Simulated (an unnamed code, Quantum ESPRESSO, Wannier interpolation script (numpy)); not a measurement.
# MnS: intrinsic Hall effects, part 2 of 2

How large a transverse current does the Berry curvature of MnS drive, and how does it follow the filling?

unnamed code; PBEsol with U = 4 eV on Mn, plane waves, spinors with spin–orbit coupling; Wannier interpolation.

So far. Step 2 (Self-consistent run): The run ends ferromagnetic, in the typed pattern.

### Step 5. A second gauge

Level of this step: Wannier interpolation of PBEsol+U plane-wave DFT on spinors with spin-orbit coupling, norm-conserving fully relativistic potentials; rigid bands, intrinsic parts; majority spin along the axis (Wannier interpolation script (numpy)).

The Hall conductivity doesn't hang on the choice of functions if both span the same states, so a second set is a check.

Input file berry.in:

```
seed = w
model = tb_file
fermi_energy = 7.68617
temperature = 300
threads = 2
moments = 0.000 4.242 0.000  0.000 0.188 -0.000
meshes = 24 24 24  52 52 52
all_quantities = false
reduce_mesh = true
bands_file = bands.tsv
path = 0 0 0  -0.5 -0.5 0  -0.375 -0.375 0.25  -0.375 -0 0.375  0 0 0  0 0 0.5
check_window = 2.08
```

Launch:

```bash
> python berry.py berry.in
```

What it wrote:

```text
Wannier interpolation of Berry-phase quantities

 model read from w_tb: 20 functions, 153 lattice vectors, mesh 4 4 4
 total spread 26.9201 A^2
   n      centre (A)                     spread (A^2)
   1   -1.3914   -1.3996   -1.3999     4.3842
   2   -1.4050   -1.4000   -1.4001     4.1595
   3    0.0230    0.0241    0.0722     1.0521
   4    0.0078    0.0067    0.0184     0.5882
   5   -0.0002   -0.0835   -0.0005     1.0593
   6    0.0081   -0.0190   -0.0047     0.5879
[...]
sums are averaged over 8 operations of the point group (4 with time reversal)

 bands on the path within 2.08 eV of the Fermi level: miss against the run's own, r.m.s. 98.3 meV, largest 527 meV (406 levels)
 model ready after 0 s

 anomalous Hall conductivity at the Fermi level (S/cm)
   mesh            T = 0: yz          zx          xy    |  T: yz          zx          xy       seconds   points summed
   24   24   24          0.0         0.0         0.0  |         0.0         0.0         0.0       2.0     13824
   52   52   52          0.0         0.8         0.0  |         0.0         0.8         0.0       3.1     20608
 largest part removed by the averaging on the shifted mesh 24 24 24 (noise of model and mesh): ahc 0

 at the Fermi level, T = 300 K: states below 13.000, density of states 0.000 /eV a cell
[...]
done after 5 s
```

Run time: 5.8 s. Hardware: 2 threads of Arm Neoverse V2, shared host; peak memory 0.12 GiB; 11 s of CPU time.

### Step 6. A changed input

One choice of the model is changed to see whether the results hang on it: another start of the spread descent.

berry.in: that of step 5 with these lines changed.

```diff
@@ -1,3 +1,3 @@
 seed = w
-model = tb_file
+model = projections
 fermi_energy = 7.68617
@@ -7,4 +7,9 @@
 meshes = 24 24 24  52 52 52
-all_quantities = false
 reduce_mesh = true
+outer_window = -6.47 16.00
+frozen_window = -6.47 11.22
+subspace_iterations = 15
+spread_steps = 150
+broadening = 0.1
+start = sp3
 bands_file = bands.tsv
```

Launch:

```bash
> python berry.py berry.in
```

What it wrote:

```text
Wannier interpolation of Berry-phase quantities

 bands 36, functions 20, k-points 64 (4 4 4), neighbours 8
 states in the outer window: 22 to 27; frozen: 17 to 19
 subspace: Omega_I = 23.7792 A^2 after 15 iterations; least singular value of the projections 2.69e-12; spread descent 150 steps; share on the trial orbitals 0.9536
 total spread 34.9700 A^2
   n      centre (A)                     spread (A^2)
   1    0.0336    0.0460    0.0013     6.2108
   2    0.0404    0.0499    0.0025     6.2539
   3   -0.0021    0.0009    0.0057     0.8794
   4   -0.0022    0.0009    0.0058     0.8820
   5   -0.0122    0.0129    0.0061     0.9519
   6   -0.0123    0.0127    0.0060     0.9510
[...]
sums are averaged over 8 operations of the point group (4 with time reversal)

 bands on the path within 2.08 eV of the Fermi level: miss against the run's own, r.m.s. 76.7 meV, largest 352 meV (405 levels)
 model ready after 4 s

 anomalous Hall conductivity at the Fermi level (S/cm)
   mesh            T = 0: yz          zx          xy    |  T: yz          zx          xy       seconds   points summed
   24   24   24          0.0         0.0         0.0  |         0.0         0.0         0.0       4.7     13824
   52   52   52          0.0        -2.3         0.0  |         0.0        -2.3         0.0       7.3     20608
 mesh 24 24 24: spin Hall z:xy x:yz y:zx      -2.9      -2.3      13.0; orbital    -119.8    -126.2    -127.0; Nernst   0.000   0.000   0.000
 mesh 52 52 52: spin Hall z:xy x:yz y:zx      -2.6      -2.2      13.0; orbital    -116.1    -121.8    -129.1; Nernst   0.000   0.000   0.000
 largest part removed by the averaging on the shifted mesh 24 24 24 (noise of model and mesh): ahc 0, shc 1, ohc 10

 at the Fermi level, T = 300 K: states below 13.000, density of states 0.000 /eV a cell
[...]
plasma energies xx yy zz (eV):    0.000    0.000    0.000
 spin moment of the model (muB):    0.000    4.943    0.000
 orbital moment about the atoms (muB):   0.0000   0.0045   0.0000
 spin Hall conductivity ((hbar/e) S/cm); rows current, columns field
   x         0.0        0.0        0.0
             0.0        0.0       -2.2
             0.0        2.6        0.0
   y         0.0        0.0      -13.0
             0.0        0.0        0.0
            13.0        0.0        0.0
   z         0.0       -2.6        0.0
             2.2        0.0        0.0
             0.0        0.0        0.0
 orbital (atom-centred) Hall conductivity ((hbar/e) S/cm); rows current, columns field
   x         0.0        0.0        0.0
             0.0        0.0     -121.8
             0.0      116.1        0.0
   y         0.0        0.0      129.1
             0.0        0.0        0.0
          -129.1        0.0        0.0
   z         0.0     -116.1        0.0
           121.8        0.0        0.0
             0.0        0.0        0.0
[...]
done after 16 s
```

Wall time 16 s (2 threads); peak memory 0.14 GiB.

This step gave:

* gauge-invariant spread: 23.78 Å²
* miss along the path near the Fermi energy, r.m.s.: 0.07670 eV
* miss along the path near the Fermi energy, largest: 0.3519 eV
* total spread: 34.97 Å²

The miss along the path goes from 96 to 77 meV r.m.s. That is beyond the limits, so its sums don't count.

### Step 7. Another try

One choice of the model is changed to see whether the results hang on it: a narrow outer window.

berry.in: that of step 6 with these lines changed.

```diff
@@ -8,3 +8,2 @@
 reduce_mesh = true
-outer_window = -6.47 16.00
 frozen_window = -6.47 11.22
@@ -12,4 +11,5 @@
 spread_steps = 150
+start = atomic
 broadening = 0.1
-start = sp3
+outer_window = -6.47 13.56
 bands_file = bands.tsv
```

Launch:

```bash
> python berry.py berry.in
```

What it wrote:

```text
Wannier interpolation of Berry-phase quantities

 bands 36, functions 20, k-points 64 (4 4 4), neighbours 8
 states in the outer window: 21 to 23; frozen: 17 to 19
 subspace: Omega_I = 23.9182 A^2 after 15 iterations; least singular value of the projections 1.90e-12; spread descent 118 steps; share on the trial orbitals 0.9607
 total spread 36.4579 A^2
   n      centre (A)                     spread (A^2)
   1   -0.8062   -0.5853   -0.6235     6.6211
   2    0.1276   -0.0256   -0.0801     6.1987
   3    0.0012    0.0002    0.0003     0.9578
   4   -0.0010   -0.0004   -0.0006     0.9577
   5   -0.0014    0.0024   -0.0002     0.9669
   6   -0.0005    0.0004   -0.0009     0.9584
[...]
sums are averaged over 8 operations of the point group (4 with time reversal)

 bands on the path within 2.08 eV of the Fermi level: miss against the run's own, r.m.s. 42.0 meV, largest 215 meV (402 levels)
 model ready after 3 s

 anomalous Hall conductivity at the Fermi level (S/cm)
   mesh            T = 0: yz          zx          xy    |  T: yz          zx          xy       seconds   points summed
   24   24   24          0.0         0.0         0.0  |         0.0         0.0         0.0       4.8     13824
   52   52   52          0.0         6.2         0.0  |         0.0         6.2         0.0       7.3     20608
 mesh 24 24 24: spin Hall z:xy x:yz y:zx       2.0      -2.1      -2.9; orbital    -147.8    -146.9    -151.3; Nernst   0.000   0.000   0.000
 mesh 52 52 52: spin Hall z:xy x:yz y:zx       2.0      -2.6      -3.9; orbital    -145.5    -145.6    -148.9; Nernst   0.000   0.000   0.000
 largest part removed by the averaging on the shifted mesh 24 24 24 (noise of model and mesh): ahc 0, shc 5, ohc 6

 at the Fermi level, T = 300 K: states below 13.000, density of states 0.000 /eV a cell
[...]
plasma energies xx yy zz (eV):    0.000    0.000    0.000
 spin moment of the model (muB):    0.000    4.958    0.000
 orbital moment about the atoms (muB):   0.0000  -0.0015   0.0000
 spin Hall conductivity ((hbar/e) S/cm); rows current, columns field
   x         0.0        0.0        0.0
             0.0        0.0       -2.6
             0.0       -2.0        0.0
   y         0.0        0.0        3.9
             0.0        0.0        0.0
            -3.9        0.0        0.0
   z         0.0        2.0        0.0
             2.6        0.0        0.0
             0.0        0.0        0.0
 orbital (atom-centred) Hall conductivity ((hbar/e) S/cm); rows current, columns field
   x         0.0        0.0        0.0
             0.0        0.0     -145.6
             0.0      145.5        0.0
   y         0.0        0.0      148.9
             0.0        0.0        0.0
          -148.9        0.0        0.0
   z         0.0     -145.5        0.0
           145.6        0.0        0.0
             0.0        0.0        0.0
[...]
done after 15 s
```

Run time: 15 s. Hardware: 2 threads; peak memory 0.14 GiB.

This step gave:

| Item | Value |
| --- | --- |
| gauge-invariant spread | 23.92 Å² |
| miss along the path near the Fermi energy, r.m.s. | 0.04201 eV |
| miss along the path near the Fermi energy, largest | 0.2145 eV |
| total spread | 36.46 Å² |

On the same mesh the Hall value goes from 1.64 to 6.19 S/cm; both are small. The Nernst value goes from -3.6e-19 to 3.9e-19 A/(m K).

### Step 8. What came out

```yaml
hall_conductivities: none obtained
```

In words: No Hall value is taken from this chain: the model missed its limits, as told above.

[Logs and program files are shortened in this print: banners, set-up blocks, solver, clock and traceback lines can be left out without a mark of their own.]

[Logs are printed without paths, hosts, clocks, repeated set-up lines and the standing remarks that a program may print on its own settings, such as how far it seeks lower states.]

[Hosts, paths, dates, database ids (printed as entryN), source tags and the programs' standing remarks are cut or masked in the printed files.]

[Where a cell is said to come from a database of computed structures, the database is the Materials Project.]

[Lattice constants of own cells that a recipe calls measured were typed without a cited source.]

[This study's Quantum ESPRESSO runs used version 7.5.]
